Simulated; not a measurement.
# The substitutional impurity Ca_La in LaVO4 (I4_1/amd) at charge 0

Wanted: the geometry of Ca_La at charge 0 in LaVO4 (I4_1/amd), and the states that it brings. We take a cell of 24 host atoms with 1 La taken out and 1 Ca put in.

Program: an electronic-structure code. Level of theory: plane-wave PAW DFT, LDA; relaxation and single points of a defect supercell. Results are calculated unless marked as measured.

Most raw output is cut from this account.

**1. Set-up**

The cell holds 24 atoms: 3 La, 1 Ca, 4 V and 16 O. Cell: a = 7.354 Å, b = 7.354 Å, c = 6.443 Å, α = 90.0°, β = 90.0°, γ = 90.0°. It derives from LaVO4 (space group I4_1/amd). Nearest the centre at fractional (0.500, 0.500, 0.500): Ca2 at 0.00 Å, O12 at 2.43 Å, O20 at 2.43 Å, O13 at 2.43 Å, O22 at 2.43 Å, O23 at 2.51 Å, O10 at 2.51 Å, O16 at 2.51 Å.

The host's dielectric constants go in as inputs: (3.93, 3.93, 4.89) for the electrons alone, (10.92, 10.92, 15.62) with the ions, from a response run on this crystal (DFPT, PBEsol) at that run's own cell.

The cell's shortest repeat is 6.4 Å.

The run is spin-polarised, with the moment locked to 1 μB.

**2. Relaxation, LDA**

Random displacements of about 0.03 Å break the site symmetry at the start, so that the relaxation can reach a distorted minimum if there is one. Forces are taken at one point at (¼, ¼, ¼). The electron count is odd, so at least one spin is unpaired; this run locks the moment at 1 μB.

Contents of q0_M1.relax/input.yaml:

```yaml
crystal:
  lattice:
    - [7.3538425, 0.0, 0.0]
    - [0.0, 7.3538425, 0.0]
    - [0.0, 0.0, 6.44333758]
  atoms:
    - { symbol: La, position: [0.0, 0.0, 0.0] }
    - { symbol: Ca, position: [0.5, 0.5, 0.5] }
    - { symbol: La, position: [0.0, 0.5, 0.25] }
    - { symbol: La, position: [0.5, 0.0, 0.75] }
    - { symbol: V, position: [0.0, 0.5, 0.75] }
    - { symbol: V, position: [0.5, 0.0, 0.25] }
    - { symbol: V, position: [0.0, 0.0, 0.5] }
    - { symbol: V, position: [0.5, 0.5, 0.0] }
    - { symbol: O, position: [0.0, 0.17800655, 0.3318451] }
    - { symbol: O, position: [0.5, 0.67800655, 0.8318451] }
    - { symbol: O, position: [0.32199345, 0.0, 0.0818451] }
    - { symbol: O, position: [0.82199345, 0.5, 0.5818451] }
    - { symbol: O, position: [0.17800655, 0.5, 0.5818451] }
    - { symbol: O, position: [0.67800655, 0.0, 0.0818451] }
    - { symbol: O, position: [0.0, 0.82199345, 0.3318451] }
    - { symbol: O, position: [0.5, 0.32199345, 0.8318451] }
    - { symbol: O, position: [0.17800655, 0.0, 0.6681549] }
    - { symbol: O, position: [0.67800655, 0.5, 0.1681549] }
    - { symbol: O, position: [0.0, 0.32199345, 0.9181549] }
    - { symbol: O, position: [0.5, 0.82199345, 0.4181549] }
    - { symbol: O, position: [0.0, 0.67800655, 0.9181549] }
    - { symbol: O, position: [0.5, 0.17800655, 0.4181549] }
    - { symbol: O, position: [0.32199345, 0.5, 0.1681549] }
    - { symbol: O, position: [0.82199345, 0.0, 0.6681549] }
  host:
    repeats: [1, 1, 1]
    atoms:
      - { symbol: La, position: [0.0, 0.0, 0.0] }
      - { symbol: La, position: [0.5, 0.5, 0.5] }
      # ... 22 more atoms of the perfect host
basis:
  ecutwfc: 420
  xc_grid: 2
hamiltonian:
  xc: lda
  pseudopotentials: { kind: paw, paw: { folder: soft_1 }, xc_functional: pbe }
kpoints:
  mp_grid: { grid: [1, 1, 1], shift: [0.25, 0.25, 0.25] }
magnetization:
  spin_polarized: true
  initial_magnetization: 1
  spin_locking: { lock_magnetization: hard }
scf:
  occupations: { method: fixed }
  max_iter: 80
output:
  forces: true
  charged_corrections:
    epsilon: [3.93, 3.93, 4.89]
    static_epsilon: [10.92, 10.92, 15.62]
    defect_position: [0.5, 0.5, 0.5]
relax:
  f_tol: 0.02
  max_steps: 80
  random_displacement: { amplitude: 0.03, seed: 3726 }
checkpoint:
  write: "../q0_M1.relax.run"
  compress: false
  write_wavefunctions: true
  write_every: 100000
```

On the command line:

```bash
dft run input.yaml --threads 8 --pin off --max-ram 15073MiB --backend cpu --events-out ev --progress --plain --runs-dir out
```

Run time: 14 s. Hardware: 8 threads of Arm Neoverse V2, shared host; peak memory 0.8 GiB.

Step by step:

```csv
step,energy less that of the first step (eV),largest force component (eV/Å)
1,0.0000,1.6084
2,-0.1187,0.7642
3,-0.1576,0.4686
4,-0.1659,0.0837
5,-0.1661,0.0656
6,-0.1669,0.0146
```

The atoms that moved most (Å, from the sites as typed, ahead of the random displacement, the mean shift of all atoms taken out):

```csv
atom,dx,dy,dz,length
O20,-0.022,-0.018,-0.035,0.045
O13,0.018,0.020,0.034,0.044
O10,0.031,0.009,0.027,0.042
O23,-0.011,-0.025,-0.029,0.040
O18,0.023,-0.020,-0.009,0.032
O16,0.015,-0.025,0.010,0.031
O12,-0.011,0.006,0.026,0.029
O22,-0.010,0.012,-0.024,0.029
```

The relaxed structure:

```xyz
24
Lattice="7.3538 0.0000 0.0000 0.0000 7.3538 0.0000 0.0000 0.0000 6.4433" Properties=species:S:1:pos:R:3 pbc="T T T"
La   -0.0182    0.0128    0.0043
Ca    3.6752    3.6734    3.2263
La    0.0004    3.6886    1.6365
La    3.6625   -0.0065    4.8167
V    -0.0066    3.6891    4.8406
V     3.6579    0.0023    1.6130
V    -0.0096    0.0060    3.2259
V     3.6822    3.6658    0.0043
O     0.0017    1.3197    2.1528
O     3.7005    4.9970    5.3914
O     2.3444    0.0088    0.5156
O     6.0262    3.6850    3.7800
O     1.3199    3.6993    3.7882
O     4.9761    0.0033    0.5256
O    -0.0045    6.0544    2.1409
O     3.6844    2.3450    5.3747
O     1.2962   -0.0014    4.3107
O     5.0019    3.6585    1.0789
O    -0.0071    2.3723    5.9297
O     3.6477    6.0288    2.6644
O    -0.0139    5.0039    5.9366
O     3.6599    1.3226    2.6748
O     2.3500    3.6538    1.0587
O     6.0306   -0.0030    4.2989
```

The largest force component ends at 0.0146 eV/Å, within the tolerance of 0.02 eV/Å. The energy fell by 0.17 eV, counted from the randomly displaced start.

Neighbours of Ca2 at the end:

```csv
atom,distance (Å)
O22,2.415
O12,2.415
O13,2.422
O20,2.422
O18,2.524
O16,2.526
O10,2.538
O23,2.541
```

**3. Single point on the relaxed structure**

Defect states can disperse in a cell of this size, so the energy is taken again at a 2×2×2 shifted mesh, on the relaxed structure. This run also reports how far each state near the gap is spread, and the spin density at the nuclei.

The sampling is now a 2×2×2 shifted mesh.

Contents of q0_M1.point/input.yaml:

```yaml
crystal:
  checkpoint: "../q0_M1.relax.run"
  host: checkpoint
basis:
  ecutwfc: 420
  xc_grid: 2
hamiltonian:
  xc: lda
  pseudopotentials: { kind: paw, paw: { folder: soft_1 }, xc_functional: pbe }
kpoints:
  mp_grid: { grid: [2, 2, 2], shift: [0.5, 0.5, 0.5] }
magnetization:
  spin_polarized: true
  initial_magnetization: 1
  spin_locking: { lock_magnetization: hard }
scf:
  occupations: { method: fermi_dirac, width: 0.01 }
  max_iter: 80
output:
  forces: true
  eigenvalues: true
  charged_corrections:
    epsilon: [3.93, 3.93, 4.89]
    static_epsilon: [10.92, 10.92, 15.62]
    defect_position: [0.5, 0.5, 0.5]
  eigenstates: { localisation: true }
  populations: true
  efg: {}
  band_densities: [{ bands: [v1, v1] }, { bands: [c1, c1] }]
  write_density: true
  write_potential: true
  volumetric_format: npy
checkpoint:
  write: "../q0_M1.point.run"
  compress: false
  write_wavefunctions: false
  write_every: 100000
```

The job ended after 16 s (8 threads; peak memory 1.8 GiB).

Under LDA at a 2×2×2 shifted mesh the largest force component on this structure is 0.07 eV/Å.

From eigenstates.tsv, first k-point; energies on the run's zero. The participation number counts the atoms that a state is spread over, of 24; bands count from 0.

```csv
spin,band,energy (eV),occupation,participation,largest share on,share
down,89,4.851,1.00,16.1,O14,0.09
down,90,4.991,1.00,11.8,O12,0.14
down,91,5.013,1.00,14.1,O9,0.09
down,92,5.035,1.00,14.2,O13,0.11
down,93,5.188,1.00,9.6,O16,0.18
down,94,5.205,0.99,9.8,O23,0.16
down,95,5.296,0.01,13.5,O10,0.11
down,96,8.838,0.00,7.3,V7,0.30
down,97,9.172,0.00,3.1,V7,0.55
down,98,9.255,0.00,8.6,V7,0.23
down,99,9.306,0.00,6.2,V6,0.27
up,90,4.859,1.00,15.6,O11,0.09
up,91,4.920,1.00,14.9,O17,0.09
up,92,4.934,1.00,14.6,O9,0.10
up,93,5.049,1.00,11.5,O16,0.15
up,94,5.073,1.00,11.0,O23,0.14
up,95,5.112,1.00,15.8,O10,0.09
up,96,8.834,0.00,7.3,V7,0.30
up,97,9.169,0.00,3.2,V7,0.54
up,98,9.240,0.00,8.1,V7,0.25
up,99,9.299,0.00,6.0,V6,0.28
up,100,9.335,0.00,6.5,V5,0.26
```

Under LDA at the first k-point of a 2×2×2 shifted mesh, the highest filled state is spin down, spread over 10 of 24 atoms, and the lowest empty one, 0.09 eV above it, is spin down, spread over 14 of 24 atoms.

Valence electrons by atom (Löwdin), nearest atoms first, with the excess over far atoms of the same element, which can also hold differences between inequivalent host sites (the log counts sites from 0):

```csv
atom,distance from the centre (Å),electrons,excess
Ca2,0.01,8.284,-
O12,2.41,6.631,0.114
O22,2.42,6.631,0.114
O20,2.42,6.632,0.115
O13,2.42,6.632,0.115
O18,2.52,6.600,0.083
O16,2.53,6.600,0.082
O23,2.54,6.598,0.081
```

The largest moments in the atoms' spheres: O16 0.10, O18 0.10, O23 0.10, O10 0.10, O22 0.05, O12 0.05 μB.

Contact couplings A = (2/3) μ0 ge μB gN μN ρs / (2S h), for each element's most abundant magnetic isotope:

```csv
atom,isotope,distance from the centre (Å),contact spin density (e/Å³),A (MHz)
V8,51V,3.22,-0.111,-19.4
V6,51V,4.01,-0.0586,-10.2
V5,51V,4.01,-0.0585,-10.2
La4,139La,4.00,-0.0731,-6.9
La3,139La,4.00,-0.0729,-6.9
La1,139La,6.10,-0.0694,-6.5
V7,51V,5.19,-0.0248,-4.3
O16,17O,2.53,0.0282,-2.5
O23,17O,2.54,0.0282,-2.5
O18,17O,2.52,0.0281,-2.5
```

Spin density in the ac plane at fractional y = 0.500, through the centre, with atoms of Ca and La and V and O within 0.45 Å of it.

Ten even steps from '_' (-0.05 e/Å³) to '@' (0.15 e/Å³), each cell a mean:
```
::::::::::::::::::..__....::::::::::::::::
::::::::::::::::::::....::::::::::::::::::
::::::::::::::::::::::::::::::::::::::::::
....::::::::::::::::::::::::::::::::::::..
....::::::::::::::::::::::::::::::::::::..
..::::::::::::::::::::::::::::::::::::::..
::::::==++::::::::::::::::::::::--++--::::
::::::++++::::::::::::::::::::::--**--::::
::::::--::::::::::::::::::::::::::--::::::
::::::::::::::::::::::::::::::::::::::::::
::::::::::::::::::::::::::::::::::::::::::
::::::::::::::::::::::::::::::::::::::::::
::::::::::::::::::::::::::::::::::::::::::
::::::::::::----::::::::::------::::::::::
::::::::::--##%%--::::::::==@@++::::::::::
::::::::::--**++::::::::::--**==::::::::::
::::::::::::::::::......::::::::::::::::::
::::::::::::::::::..____..::::::::::::::::
```
Columns run along a (7.4 Å), rows up along c (6.4 Å). Atoms in or near the plane, at fractional coordinates: Ca at (0.50, 0.50), La at (0.00, 0.25), V at (0.00, 0.75), V at (0.50, 0.00), O at (0.82, 0.59), O at (0.18, 0.59), O at (0.68, 0.17), O at (0.32, 0.16).

Valence density in the ac plane at fractional y = 0.500, through the centre, with atoms of Ca and La and V and O within 0.45 Å of it. It is the smooth field of the valence electrons, not physical close to the nuclei.

Ten steps, logarithmic in the rise over the least value, from '0' (0 e/Å³) to '9' (14 e/Å³), each cell a mean:
```
110000014799621000011
321000002566310000012
752000001232100000146
984110000111100001268
985321000011000123369
865554200111001245557
446886311344212478754
236886313677522478752
124664224788632356532
222332114677521133322
432211002565410011234
554211111222111111345
554312332111234322355
555335665211367642455
554236886322478752345
443236776454578742234
221124555688555421112
110001234899732210001
```
Columns run along a (7.4 Å), rows up along c (6.4 Å). Atoms in or near the plane, at fractional coordinates: Ca at (0.50, 0.50), La at (0.00, 0.25), V at (0.00, 0.75), V at (0.50, 0.00), O at (0.82, 0.59), O at (0.18, 0.59), O at (0.68, 0.17), O at (0.32, 0.16).

Electrostatic potential energy in the ac plane at fractional y = 0.500, through the centre, with atoms of Ca and La and V and O within 0.45 Å of it. With pseudopotentials it is smooth inside the atoms' cores, unlike the true potential.

Ten even steps from '_' (-39 eV) to '@' (12 eV), each cell a mean:
```
@@@@@@@@@@@@@@%%==..____::##@@@@@@@@@@@@@@
**##%%@@@@@@@@@@##--::::++%%@@@@@@@@@@%%##
..--**@@@@@@@@@@@@%%####%%@@@@@@@@@@%%++::
__..==%%@@@@@@@@@@@@@@@@@@@@@@@@@@@@##::__
..__--%%@@@@@@@@@@@@@@@@@@@@@@@@@@@@**::__
__..==++++%%@@@@@@%%%%%%@@@@@@@@##==++--..
==**--....==@@@@%%**++++##%%@@##::__..++++
%%%%==____==%%%%**::____==##@@##::__..**%%
@@@@##----##@@%%++______..##@@%%++--++%%@@
%%%%%%%%%%@@@@%%++..____::##@@@@@@%%%%%%%%
==++##%%@@@@@@@@##==::--**%%@@@@@@@@%%##++
..::++%%@@@@@@@@@@%%####%%@@@@@@@@%%**--..
++::::**@@@@%%%%@@@@@@@@@@@@%%@@@@%%++..--
**::::**%%**----**@@@@@@%%==::==%%%%++..==
::..==##%%==____--%%%%%%##..__..**%%**::..
--==**%%@@==....--++====++::..::##@@%%++--
####%%@@@@%%++++++..__..--++++##@@@@@@%%##
@@@@@@@@@@@@@@%%==__..__..**@@@@@@@@@@@@@@
```
Columns run along a (7.4 Å; values clipped at the 3rd and 97th percentile), rows up along c (6.4 Å). Atoms in or near the plane, at fractional coordinates: Ca at (0.50, 0.50), La at (0.00, 0.25), V at (0.00, 0.75), V at (0.50, 0.00), O at (0.82, 0.59), O at (0.18, 0.59), O at (0.68, 0.17), O at (0.32, 0.16).

**4. Single point on the relaxed structure**

The energy is taken again at a 2×2×2 shifted mesh, on the same structure.

q0_M1.s4/input.yaml, as its differences from q0_M1.point/input.yaml of step 3:

```diff
@@ -18,2 +18,3 @@
   max_iter: 80
+  eigensolver: { kind: davidson }
 output:
@@ -25,11 +26,4 @@
     defect_position: [0.5, 0.5, 0.5]
-  eigenstates: { localisation: true }
-  populations: true
-  efg: {}
-  band_densities: [{ bands: [v1, v1] }, { bands: [c1, c1] }]
-  write_density: true
-  write_potential: true
-  volumetric_format: npy
 checkpoint:
-  write: "../q0_M1.point.run"
+  write: "../q0_M1.s4.run"
   compress: false
```

Elapsed: 21 s, on 8 threads; peak memory 1.8 GiB; 2.7 min of CPU time.

Under LDA at a 2×2×2 shifted mesh the largest force component on this structure is 0.07 eV/Å. Filled and empty levels lie 0.08 eV apart.

The largest moments in the atoms' spheres: O16 0.10, O18 0.10, O23 0.10, O10 0.10, O22 0.05, O12 0.05 μB.

**5. Single point**

q0_M1.s5/input.yaml, as its differences from q0_M1.s4/input.yaml of step 4:

```diff
@@ -18,3 +18,3 @@
   max_iter: 80
-  eigensolver: { kind: davidson }
+  mixing: { algorithm: broyden }
 output:
@@ -27,3 +27,3 @@
 checkpoint:
-  write: "../q0_M1.s4.run"
+  write: "../q0_M1.s5.run"
   compress: false
```

The job ended after 17 s (8 threads; peak memory 1.7 GiB).

Under LDA at a 2×2×2 shifted mesh the largest force component on this structure is 0.07 eV/Å. Filled and empty levels lie 0.08 eV apart.

The largest moments in the atoms' spheres: O16 0.10, O18 0.10, O23 0.10, O10 0.10, O22 0.05, O12 0.05 μB.

**6. A series in threads**

q0_M1.s0/input.yaml, as its differences from q0_M1.s5/input.yaml of step 5:

```diff
@@ -18,3 +18,2 @@
   max_iter: 80
-  mixing: { algorithm: broyden }
 output:
@@ -27,3 +26,3 @@
 checkpoint:
-  write: "../q0_M1.s5.run"
+  write: "../q0_M1.s0.run"
   compress: false
```

Single points on the same structure, on Arm Neoverse V2, shared host:

```csv
setting,threads,energy less the last (eV),largest force (eV/Å),SCF cycles,time,peak memory (GiB)
1,1,0.0000,0.065,15,90 s,0.85
2,2,0.0000,0.065,15,47 s,0.87
4,4,0.0000,0.065,15,25 s,1.1
8,8,0.0000,0.065,15,14 s,1.7
```

From the caveats of place-levels on the LDA run of this state at a 2×2×2 shifted mesh, each cut to its opening words:

- charge 0 (1 μB): its alignment with the host at atomic sites is doubtful: the mean over the far sites moves by -0.0827 eV from their farther parts to their nearer, more than [...]
- charge 0 (1 μB): its displacements don't fall off away from the defect: farther atoms stand 0.017 Å off the host's places
- charge 0 (1 μB): flagged: seeded moment not kept

**7. Results**

| Property | Result |
| --- | --- |
| charge | 0 |
| total moment | 1.00 μB, locked in the input |
| energy gained in the first finished relaxation of this state as set up | 0.17 eV, from the randomly displaced start |
| largest displacement from the ideal sites | 0.04 Å |
| neighbours of Ca2 | O 2.41, O 2.42, O 2.42, O 2.42, O 2.52, O 2.53, O 2.54, O 2.54 Å |
| move of Ca2 off its site | 0.01 Å |
| highest filled state at the first k-point | spin down, spread over 10 of 24 atoms |
| lowest empty state at the first k-point | 0.09 eV above it, spin down, spread over 14 of 24 atoms |
| largest moment in an atom's sphere | 0.10 μB on O16; 3 others come within a tenth of that |
| largest moment in an atom's sphere | 0.10 μB on O16; 3 others come within a tenth of that |
| largest moment in an atom's sphere | 0.10 μB on O16; 3 others come within a tenth of that |

At charge 0 the cell relaxes by 0.17 eV from its start (a figure that depends in part on that start) in its first finished relaxation; after the last one (LDA) atoms stand up to 0.04 Å from the ideal sites; at the first k-point the highest filled state is spread over 10 of 24 atoms and the lowest empty one lies 0.09 eV above it. place-levels (LDA) holds charge 0 at 1 μB, and puts (0/−1) at 0.16 eV above the valence top, with a gap of 3.02 eV. The energy fell by 0.167 eV from the randomly displaced start; against the sites as typed, O20 ends farthest off, by 0.04 Å, once the mean shift is taken out. Under LDA the spin or a carrier reads as spread out; as far as it is, those hyperfine couplings shrink as the cell grows and aren't those of a centre alone. Keep in mind: the images are only 6.4 Å apart; LDA makes the gap too small and tends to spread out bound carriers; spin–orbit coupling, which can matter with heavy atoms, is left out.

[Logs are printed without paths, hosts, clocks, repeated set-up lines and the standing remarks that a program may print on its own settings, such as how far it seeks lower states.]

[Hosts, paths, dates, database ids (printed as entryN), source tags and the programs' standing remarks are cut or masked in the printed files.]

[A defect's name tells the site on which it was built; relaxed atoms can leave that site.]

[For some hosts the program warned that the k-mesh of the response run may be too coarse for force constants and the static dielectric constant; such warnings are not shown here.]
